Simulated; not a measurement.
# Li2O (Fm-3m): from the cell to its phonons, part 2 of 2

Wanted: vibrations and spectra of Li2O (Fm-3m); the cell is already relaxed. After the zone centre comes a 4×4×4 q mesh on a 8×8×8 k mesh.

DFT PBE, scalar-relativistic, plane waves, PAW.

So far. Step 2 (Modes at Γ): Before it was imposed, the acoustic sum rule was missed by 5.1e-4 eV/Å² and the charge sum rule by 3.5e-6 e. Small misses are needed for a sound result but don't prove that mesh and cutoff are converged. The lowest optical mode is real, 422 cm⁻¹.

## (3) Phonons on a q mesh

Stability and thermal properties need the whole zone. Linear response on a 4×4×4 q mesh gives force constants as far as a supercell of that size would, and the tensors from the zone-centre run are typed in so that the long-range dipole term is interpolated apart.

input.yaml reads:

```yaml
crystal:
  lattice:
    - [0.0, 2.3130253884, 2.3130253884]
    - [2.3130253884, 0.0, 2.3130253884]
    - [2.3130253884, 2.3130253884, 0.0]
  atoms:
    - { symbol: Li, position: [0.25, 0.25, 0.25] }
    - { symbol: Li, position: [0.75, 0.75, 0.75] }
    - { symbol: O, position: [0.0, 0.0, 0.0] }
kpoints:
  mp_grid: { grid: [8, 8, 8] }
hamiltonian:
  xc: pbe
scf:
  occupations: { method: fixed }
output:
  eigenvalues: true
phonons:
  method: dfpt
  qmesh: [4, 4, 4]
  temperatures: { t_max: 1000, t_step: 50 }
  qpath:
    path:
      - [[0.0, 0.0, 0.0], [0.5, 0.0, 0.5], [0.625, 0.25, 0.625]]
      - [[0.375, 0.375, 0.75], [0.0, 0.0, 0.0], [0.5, 0.5, 0.5], [0.5, 0.25, 0.75], [0.5, 0.0, 0.5]]
    npoints: 10
  non_analytic_term:
    high_frequency_dielectric_tensor: [[2.916, 0.0, 0.0], [0.0, 2.916, 0.0], [0.0, 0.0, 2.916]]
    born_effective_charges:
      - { species: Li, tensor: [[0.9052, 0.0, 0.0], [0.0, 0.9052, 0.0], [0.0, 0.0, 0.9052]] }
      - { species: Li, tensor: [[0.9052, 0.0, 0.0], [0.0, 0.9052, 0.0], [0.0, 0.0, 0.9052]] }
      - { species: O, tensor: [[-1.8105, 0.0, 0.0], [0.0, -1.8105, 0.0], [0.0, 0.0, -1.8105]] }
    source: "zone-centre run at this cell"
```

Launch:

```bash
dft run input.yaml --threads 4 --pin off --max-ram 7168MiB --backend cpu --events-out ev --progress --plain --runs-dir out
```

Numbers of over 12 decimals in the logs are rounded to 6 here.

Output:

```text
Warning: phonons: the dynamical matrix that this run interpolates holds no multipole term above the dipole-dipole one, and a site of this crystal is no centre of inversion, so its interpolated transverse optical and acoustic branches and sound speeds can stay off near Gamma, and the density of states and the thermodynamics with them. What a run solves at a wave vector of phonons.qpoints, Gamma apart, where the deck admits one, is free of this, and under fd what a larger phonons.supercell samples
[...]
Crystal: 3 atoms, lattice volume = 24.750 Å³
Basis set: ecut = 420 eV, 531 PW (Γ), exchange–correlation on 48×48×48 points (8 copies of the dense FFT grid, shifted against one another)
Bands: 10, of which v1, the nominal top of the filled ones, is band 6 counted from 1 (5 counted from 0)
Symmetry: 48 space group operations
k-points: 29 of 512
[...]
SCF iter   1: F=—  HF=-979.862842 eV  |F-HF|=—  |Δ(HF+E_count)|=         —  Δρ=4.86e-4  dr2=9.11e-6  ethr=1.77e-3  ⟨swp⟩=4.0  Hψ=1512  notcnv=0  defer=35
[...]
SCF iter  10: F=-979.862748 eV  HF=-979.862748 eV  |F-HF|=1.14e-13  |Δ(HF+E_count)|=  7.28e-12  Δρ=5.40e-9  dr2=4.72e-15  ethr=1.00e-12  ⟨swp⟩=4.1  Hψ=873  notcnv=0
SCF 1 converged in 10 iterations: F = -979.862748 eV  dr2 = 4.72e-15
[...]
NSCF: frozen V_eff on 29 k-points
[...]
DFPT response loops at q = (0, 0, 0) (fractional): preconditioner auto → none (the input reference at scf.mixing.eps_inf says where Resta's filter doesn't serve); β = 0.50; Broyden in place of MSR1
[...]
SCF converged after 10 iterations
Free energy (F): -979.862748 eV
[...]
Internal energy: -979.862748 eV  (E = F + TS)
E sigma→0 (E₀):  -979.862748 eV
Fermi energy:    2.901393 eV
[...]
--- Band table (eV; the first three rows and the last of 29) ---
[...]
--- Phonons (Γ-DFPT): 2 representative perturbations + reference (Σ response iterations 7) ---
  ASR residual: 7.396e-5 → 0.000e0 eV/Å²; symmetrization residual: 8.770e-7 eV/Å²
  ASR residual per site (eV/Å²): 7.26e-5 7.26e-5 7.40e-5
  Γ frequencies (cm⁻¹): 0.00 0.00 0.00 422.20 422.20 422.20 519.42 519.42 519.42
--- Phonons (arbitrary-q DFPT): 8 irreducible q on the 4×4×4 mesh ---
  q = [0.0000, 0.0000, 0.0000] (star 1, of the zone-centre solve; hermiticity 3.60e-7, symmetrization 2.08e-13): -0.00 -0.00 0.00 422.20 422.20 422.20 519.42 519.42 519.42
  q = [0.0000, 0.0000, 0.2500] (star 8, 2 solved perturbations on 288 of 512 k-point pairs; hermiticity 1.35e-7, symmetrization 3.91e-14): 183.95 183.95 257.79 424.68 424.68 497.20 497.20 519.70 652.04
[...]
q = [0.0000, 0.2500, 0.2500] (star 6, 4 solved perturbations in 528 linear systems a pass and spin channel, the states on 164 of 512 k-point pairs; hermiticity 1.27e-7, symmetrization 9.02e-15): 173.06 173.06 326.86 396.90 396.90 398.54 547.27 547.27 699.66
[...]
sum rule: each row above includes the acoustic sum rule's correction from the zone centre's row sums; it moved no ω² by more than (1.69 cm⁻¹)²
  mesh force constants: q→R imaginary residual 4.27e-18; ASR residual 7.396e-5 → 0.000e0 eV/Å²; symmetrization residual 1.066e-14 eV/Å²
  interpolated dispersion: 63 rows × 9 modes
  density of states and harmonic sums: on the 24×24×24 q-mesh, interpolated from the force constants of a 4×4×4 supercell (with the dipole–dipole term of supplied tensors)
  largest difference from the sums on the solved wave vectors: F 8.81e-3 eV, S 1.29e-5 and C_V 3.96e-6 eV/K
  zero-point energy: 0.233998 eV/cell   skipped modes (ω ≤ 0): 3   left out of the sums: 2.41e-5 of the cell's modes: C_V's classical limit lies that fraction below 3 k_B per atom; for a crystal, a wire or a layer, F and S can be off by more, and a phonons.interpolated_qmesh denser along its periods is the remedy for the sampling
```

The job ended after 22 s (4 threads of Arm Neoverse V2, shared host; peak memory 0.61 GiB).

This step gave:

```
sum-rule residual before enforcement                    : 7.40e-5 eV/Å²
lowest frequency on the path                            : 0 cm⁻¹
highest frequency on the path or at a solved wavevector : 714.4 cm⁻¹
mean frequency                                          : 419.4 cm⁻¹
Debye temperature (second moment)                       : 819 K
logarithmic mean frequency                              : 394.7 cm⁻¹
lowest mode on the q mesh (acoustic modes at Γ apart)   : 173.1 cm⁻¹
zero-point energy per atom                              : 78 meV
heat capacity at 300 K                                  : 17.84 J/(mol atoms K)
vibrational entropy at 300 K                            : 13.08 J/(mol atoms K)
```

Frequencies (cm⁻¹) solved at each irreducible wavevector; negative means imaginary. Frequencies by wavevector, by row:

```csv
q in reciprocal lattice units,star,mode 1,mode 2,mode 3,mode 4,mode 5,mode 6,mode 7,mode 8,mode 9
0 0 0,1,0,0,0,422.2,422.2,422.2,519.4,519.4,519.4
0 0 0.25,8,183.9,183.9,257.8,424.7,424.7,497.2,497.2,519.7,652
0 0 -0.5,4,275,275,394.2,440.1,440.1,452.9,452.9,554.7,557.3
0 0.25 0.25,6,173.1,173.1,326.9,396.9,396.9,398.5,547.3,547.3,699.7
0 0.25 -0.5,24,275.2,292.7,313.3,369.4,375.3,442.8,536.5,563.6,659.1
0 0.25 -0.25,12,220,284.6,369.1,397.1,407.3,442.8,477.7,579.8,628.1
0 -0.5 -0.5,3,215.1,260.5,260.5,356.5,356.5,460.1,573.5,573.5,714.4
0.25 -0.5 -0.25,6,233.1,244.4,362.4,409.5,409.5,451,451,625.2,648
```

Interpolated from a 4×4×4 q mesh, with the LO-TO term (at Γ the limit along the path; where Γ stands inside the path, tables give the limit on arrival). Phonon branches along the path, in cm⁻¹:

```csv
point,branch 1,branch 2,branch 3,branch 4,branch 5,branch 6,branch 7,branch 8,branch 9
Γ,0,0,0,422,422,519,519,519,692
halfway,173,173,327,397,397,398,547,547,700
X,215,260,260,356,356,460,574,574,714
halfway,219,274,280,352,370,454,566,573,702
U,227,311,326,339,396,440,544,574,671
jump to K,227,311,326,339,396,440,544,574,671
halfway,184,235,306,399,451,452,479,557,649
Γ,0,0,0,422,422,519,519,519,692
halfway,184,184,258,425,425,497,497,520,652
L,275,275,394,440,440,453,453,555,557
halfway,288,296,332,371,419,455,480,590,619
W,233,244,362,410,410,451,451,625,648
halfway,222,254,325,359,374,449,540,590,691
X,215,260,260,356,356,460,574,574,714
```

The phonon branches as a text plot (rows in cm⁻¹):

```
    700 |****************            *****                    ***
    670 |                **      ****     **                **
    640 |                  ******           **         *****
    610 |                                     **     ***** ***
    580 |         **************                *  ****       ***
    551 |    *****      ***     **              ****          *
    521 |****              *      **************            **
    491 |  *                *** ****       ****     ***
    461 |   *       *****      ***             *************  ***
    432 |**  **   **     ******* ***********************   ***
    402 |  *******       ************           ****    *****
    372 |       ***** ***  ****                *   ***** *******
    342 |       *    *******   *              *      ****    * **
    313 |      * *       ****   *            *      **        *
    283 |    **        **    **                 ********       *
    253 |         *****        * *          * **        *********
    223 |   *    *  *********** *          * *           ********
    193 |       *              *****        *
    164 |      *                 ***      **
    134 |  * **                     *
    104 |   *                     ***    **
     74 | **                        **   *
     45 | *                          *  *
     15 |*                            **
         Γ           X  U|K            Γ         L        W     X
```

Tetrahedra on a 24×24×24 mesh, mean over bins of 10 cm-1. Interpolated from a 4×4×4 q mesh. Phonon density of states against wavenumber; read off at these points:

```csv
wavenumber (cm⁻¹),phonon density of states (1/cm⁻¹/cell)
5,0
35,1.2e-4
75,5.7e-4
105,0.00117
145,0.00248
175,0.00404
205,0.0066
245,0.0212
255,0.0222
275,0.0211
305,0.0170
345,0.0177
375,0.0345
405,0.0365
415,0.0253
445,0.0314
475,0.0148
515,0.0132
545,0.0162
575,0.0208
615,0.00787
645,0.0130
685,0.00973
715,6.8e-4
```

The partial phonon density of states has structure finer than the step of the table below, so its rows give means over 20 cm⁻¹, whole bins alone (the curve runs from -10 to 746 cm⁻¹). Peaks (cm⁻¹: height): Li 237.1: 0.0165, 408.2: 0.0161, 455.8: 0.0172, 574.6: 0.0188, 645.9: 0.0107; O 284.7: 0.00919, 398.7: 0.0209, 441.5: 0.0170.

Phonopy on the run's constants, 21x21x21 mesh, Gaussian sigma 5.4 cm-1. Interpolated from a 4×4×4 q mesh. The partial phonon density of states by wavenumber; means over each step; values in 1/cm⁻¹/cell:

```csv
wavenumber (cm⁻¹),Li,O
0,7.1e-6,7.1e-6
20,1.1e-5,1.4e-5
40,8.0e-5,9.3e-5
60,1.9e-4,2.2e-4
80,2.7e-4,3.0e-4
100,5.7e-4,6.5e-4
120,7.4e-4,8.0e-4
140,0.00108,0.00115
160,0.00159,0.00164
180,0.00232,0.00224
200,0.00328,0.00274
220,0.00843,0.00379
240,0.0159,0.00489
260,0.0151,0.00620
280,0.0113,0.00848
300,0.00880,0.00775
320,0.00628,0.00577
340,0.00754,0.00902
360,0.00853,0.0134
380,0.0117,0.0194
400,0.0151,0.0191
420,0.0134,0.0107
440,0.0146,0.0145
460,0.0145,0.00493
480,0.0126,0.00119
500,0.0127,3.9e-4
520,0.0145,1.6e-4
540,0.0159,3.4e-4
560,0.0170,8.1e-4
580,0.0164,0.00101
600,0.00930,7.1e-4
620,0.00796,0.00111
640,0.0102,0.00176
660,0.00909,0.00199
680,0.00762,0.00200
700,0.00459,7.4e-4
720,6.8e-4,3.4e-5
```

Harmonic thermodynamic functions per atom, from the density of states. Interpolated from a 4×4×4 q mesh. Thermodynamic functions, by row:

```csv
T (K),F_vib (meV/atom),S (J/mol-atom/K),C_V (J/mol-atom/K)
0,78,0,0
50,77.98,0.13,0.464
100,77.67,1.318,3.85
200,73.65,6.841,12.69
300,63.29,13.08,17.84
400,46.8,18.61,20.48
500,24.99,23.35,21.93
600,-1.38,27.43,22.78
700,-31.7,30.99,23.32
800,-65.48,34.13,23.69
900,-102.3,36.94,23.94
1000,-141.9,39.47,24.13
```

Harmonic mean-square displacement, third of the trace. Interpolated from a 4×4×4 q mesh. Mean square displacements, by row:

```csv
T (K),Li1 U_eq (Å²),Li2 U_eq (Å²),O3 U_eq (Å²)
0,0.00627,0.00627,0.0032
100,0.00663,0.00663,0.00347
300,0.01014,0.01014,0.00574
600,0.01762,0.01762,0.01029
```

Symmetry leaves 8 wavevectors to solve. The lowest mode among them, the acoustic zeros apart, lies at q = (0, 0.25, 0.25) and is real, 173 cm⁻¹.

## (4) The same by displaced supercells

Finite displacements in a 2×2×2 supercell give force constants from forces alone. They are exact at the wavevectors that the supercell holds, where they check the linear-response result.

input.yaml, as its differences from that of step 3:

```diff
@@ -18,4 +18,4 @@
 phonons:
-  method: dfpt
-  qmesh: [4, 4, 4]
+  method: fd
+  supercell: [2, 2, 2]
   temperatures: { t_max: 1000, t_step: 50 }
```

Output:

```text
[...]
Crystal: 24 atoms, lattice volume = 197.998 Å³
Basis set: ecut = 420 eV, 3839 PW (Γ), exchange–correlation on 90×90×90 points (8 copies of the dense FFT grid, shifted against one another)
Bands: 72, of which v1, the nominal top of the filled ones, is band 48 counted from 1 (47 counted from 0)
Symmetry: 384 space group operations
k-points: 8 of 64
[...]
SCF iter   1: F=—  HF=-7838.901983 eV  |F-HF|=—  |Δ(HF+E_count)|=         —  Δρ=5.60e-8  dr2=5.06e-12  ethr=1.00e-12  ⟨swp⟩=3.0  Hψ=1360  notcnv=0
[...]
SCF iter   2: F=-7838.901983 eV  HF=-7838.901983 eV  |F-HF|=3.64e-12  |Δ(HF+E_count)|=  1.82e-12  Δρ=1.69e-8  dr2=1.95e-13  ethr=1.00e-12  ⟨swp⟩=3.0  Hψ=1186  notcnv=0
SCF 1 converged in 2 iterations: F = -7838.901983 eV  dr2 = 1.95e-13
[...]
Symmetry: 8 space group operations
k-points: 13 of 64 (time reversal used)
iter 1 solved again at ethr=3.46e-9 eV; its pass at ethr=3.10e-3 eV (dr2=3.32e-6 eV) is discarded
[...]
SCF iter   7: F=-7838.901958 eV  HF=-7838.901958 eV  |F-HF|=1.82e-12  |Δ(HF+E_count)|=  7.19e-11  Δρ=4.89e-8  dr2=3.49e-12  ethr=1.00e-12  ⟨swp⟩=4.2  Hψ=2723  notcnv=0
SCF 2 converged in 7 iterations: F = -7838.901958 eV  dr2 = 3.49e-12
[...]
Symmetry: 2 space group operations
k-points: 24 of 64 (time reversal used)
[...]
SCF iter   8: F=-7838.901966 eV  HF=-7838.901966 eV  |F-HF|=9.09e-13  |Δ(HF+E_count)|=  4.18e-11  Δρ=4.07e-8  dr2=2.66e-12  ethr=1.00e-12  ⟨swp⟩=4.0  Hψ=5022  notcnv=0
SCF 3 converged in 8 iterations: F = -7838.901966 eV  dr2 = 2.66e-12
[...]
SCF converged after 2 iterations
Free energy (F): -7838.901983 eV
[...]
Internal energy: -7838.901983 eV  (E = F + TS)
E sigma→0 (E₀):  -7838.901983 eV
Fermi energy:    2.901392 eV
[...]
--- Band table (eV; the first three rows and the last of 8) ---
  k-point 0: bands = [... 44 lower, 2.4593, 2.9014, 2.9014, 2.9014, 7.8851, 7.8851, 7.8851, 8.1368, ... 20 higher]
  k-point 1: bands = [... 44 lower, 2.5180, 2.5180, 2.8308, 2.8308, 8.4699, 8.4699, 8.4699, 8.5557, ... 20 higher]
  k-point 2: bands = [... 44 lower, 2.6682, 2.6682, 2.6682, 2.6682, 9.5563, 9.5563, 9.8198, 9.8198, ... 20 higher]
  k-point 7: bands = [... 44 lower, 2.4798, 2.4798, 2.4798, 2.4798, 9.6450, 9.6450, 9.6450, 9.6450, ... 20 higher]
--- Phonons: 2 displaced members + reference (amplitude 0.0025 Å, Σ member SCF iterations 15) ---
  symmetry images taken by strict's conditions (phonons.symmetry_images: auto; settled by no image being taken that strict refuses)
  ASR residual: 2.397e-4 → 0.000e0 eV/Å²; symmetrization residual: 1.111e-5 eV/Å²
  largest component of a force at the reference: 2.5e-17 eV/Å
  ASR residual per site (eV/Å²): 8.05e-5 8.05e-5 2.40e-4
  Γ frequencies (cm⁻¹): 0.00 0.00 0.00 422.20 422.20 422.20 519.42 519.42 519.42
[...]
```

Elapsed: 8.1 s, on 4 threads; peak memory 0.72 GiB; 30 s of CPU time.

This step gave:

* atoms in the supercell: 24
* sum-rule residual before enforcement: 2.40e-4 eV/Å²

Interpolated from a 2×2×2 supercell, rough between the solved points, with the LO-TO term (at Γ the limit along the path; where Γ stands inside the path, tables give the limit on arrival). Phonon branches along the path, in cm⁻¹:

```csv
point,branch 1,branch 2,branch 3,branch 4,branch 5,branch 6,branch 7,branch 8,branch 9
Γ,0,0,0,422,422,519,519,519,692
halfway,182,182,340,384,384,397,547,547,694
X,215,260,260,356,356,460,574,574,714
halfway,216,273,284,353,367,451,566,574,704
U,221,307,336,342,388,427,547,578,676
jump to K,221,307,336,342,388,427,547,578,676
halfway,188,240,320,382,450,455,479,558,644
Γ,0,0,0,422,422,519,519,519,692
halfway,190,190,268,423,423,496,496,518,649
L,275,275,394,440,440,453,453,555,557
halfway,281,304,322,369,416,462,473,600,616
W,212,258,360,402,402,450,450,636,652
halfway,214,259,327,358,369,443,540,594,694
X,215,260,260,356,356,460,574,574,714
```

The phonon branches as a text plot (rows in cm⁻¹):

```
    700 |****************            ****                    ****
    670 |                **      ****    ***               **
    640 |                  **  **           **         *****
    610 |                    **               *      ****   **
    580 |         **************               **  ***        ***
    551 |    *****      ***     **              ****          *
    521 |****              **     **************            **
    491 |  *                 ** ****       ****     **
    461 |   *       ****       ***             *************  ***
    432 |**  **  ***    ***  *** *********************     ***
    402 |  *****          *****  ****           ***** ******
    372 |      ****** **** ******              *   * **** ******
    342 |      **    *******                  *     ** ***   * **
    313 |        *      *** *   *            *       **       *
    283 |    **        **    *** *          *   *********      *
    253 |         *****         *             **       **********
    223 |   *   **  ************  **       * *           ********
    193 |      *                **          *
    164 |  * **                  ***      **
    134 |                         ***     *
    104 |   *                       *    *
     74 | **                        **   *
     45 | *                          *  *
     15 |*                            **
         Γ           X  U|K            Γ         L        W     X
```

Tetrahedra on a 24×24×24 mesh, mean over bins of 10 cm-1. Interpolated from a 2×2×2 supercell, rough between the solved points. Phonon density of states against wavenumber; read off at these points:

wavenumber (cm⁻¹), phonon density of states (1/cm⁻¹/cell) and a bar:
```
        5     0.0000 
       25     0.0000 
       45     0.0002 
       65     0.0004 
       85     0.0006 
      105     0.0010 #
      125     0.0015 #
      135     0.0018 #
      155     0.0026 ##
      175     0.0036 ###
      195     0.0050 ####
      215     0.0120 #########
      235     0.0210 ################
      255     0.0155 ############
      265     0.0224 #################
      275     0.0215 ################
      295     0.0174 #############
      315     0.0117 #########
      335     0.0187 ##############
      355     0.0214 ################
      365     0.0262 ####################
      375     0.0398 ##############################
      385     0.0349 ##########################
      405     0.0289 ######################
      425     0.0229 #################
      435     0.0317 ########################
      445     0.0214 ################
      465     0.0122 #########
      485     0.0146 ###########
      505     0.0130 ##########
      525     0.0164 ############
      545     0.0154 ############
      565     0.0157 ############
      575     0.0176 #############
      585     0.0160 ############
      595     0.0135 ##########
      615     0.0111 ########
      635     0.0107 ########
      655     0.0116 #########
      675     0.0104 ########
      695     0.0059 ####
      715     0.0006
```

At Γ the two methods differ by at most 0.0 cm⁻¹.

## (5) Outcome

* space group (within 0.01 Å): Fm-3m
* volume per atom: 8.25 Å³
* gap on the k-mesh: 4.98 eV
* highest optical mode at the zone centre (no LO-TO term): 519 cm⁻¹
* top of the zone-centre spectrum with the field: 692 cm⁻¹
* lowest optical zone-centre mode: 422 cm⁻¹
* mean high-frequency dielectric constant: 2.92
* mean static dielectric constant: 7.84
* largest Born charge (third of the trace): -1.81 e
* lowest mode on the q mesh (acoustic modes at Γ apart): 173 cm⁻¹
* highest frequency on the path or at a solved wavevector: 714 cm⁻¹
* zero-point energy per atom: 78 meV
* heat capacity at 300 K: 17.8 J/(mol atoms K)
* vibrational entropy at 300 K: 13.1 J/(mol atoms K)
* Debye temperature (second moment): 819 K
* imaginary modes on the 4×4×4 q mesh: none

In words: The structure is a minimum as far as tested: no mode is imaginary at the 8 irreducible wavevectors of the 4×4×4 mesh, and the softest away from the acoustic zeros lies at 173 cm⁻¹. Without the field, the optical modes at Γ span 422 to 519 cm⁻¹. The highest mode in this list at Γ, 519.4 cm⁻¹, is mostly motion of Li (100 % of the kinetic energy). With the macroscopic field of the longitudinal modes the top of the zone-centre spectrum lies at 692 cm⁻¹, against 519 cm⁻¹ without it. Lattice motion raises the mean dielectric constant from 2.916 to 7.835. The strongest infrared line is at 422 cm⁻¹. Finite displacements and linear response differ by 0.0 cm⁻¹ in the highest zone-centre mode. The program warns that the interpolation holds no quadrupole term, so branches close to Γ can be off in this crystal. These are harmonic frequencies at zero temperature: anharmonic shifts, linewidths and thermal expansion are left out.

Calculation against experiment:

```
              quantity  measured      PBE, PAW
Raman mode, T2g (cm⁻¹)       520  519 (-0.1 %)
```

Measured values from arxiv:2306.08735 (2023).

Verdict: The Raman mode is off by -0.1 %: good agreement. The grades are ours: good and fair within 3 and 7 % for the Raman mode. Zero-point motion and thermal motion are not in the computed Raman mode.

[Logs are printed without paths, hosts, clocks, repeated set-up lines and the standing remarks that a program may print on its own settings, such as how far it seeks lower states.]

[Hosts, paths, dates, database ids (printed as entryN), source tags and the programs' standing remarks are cut or masked in the printed files.]
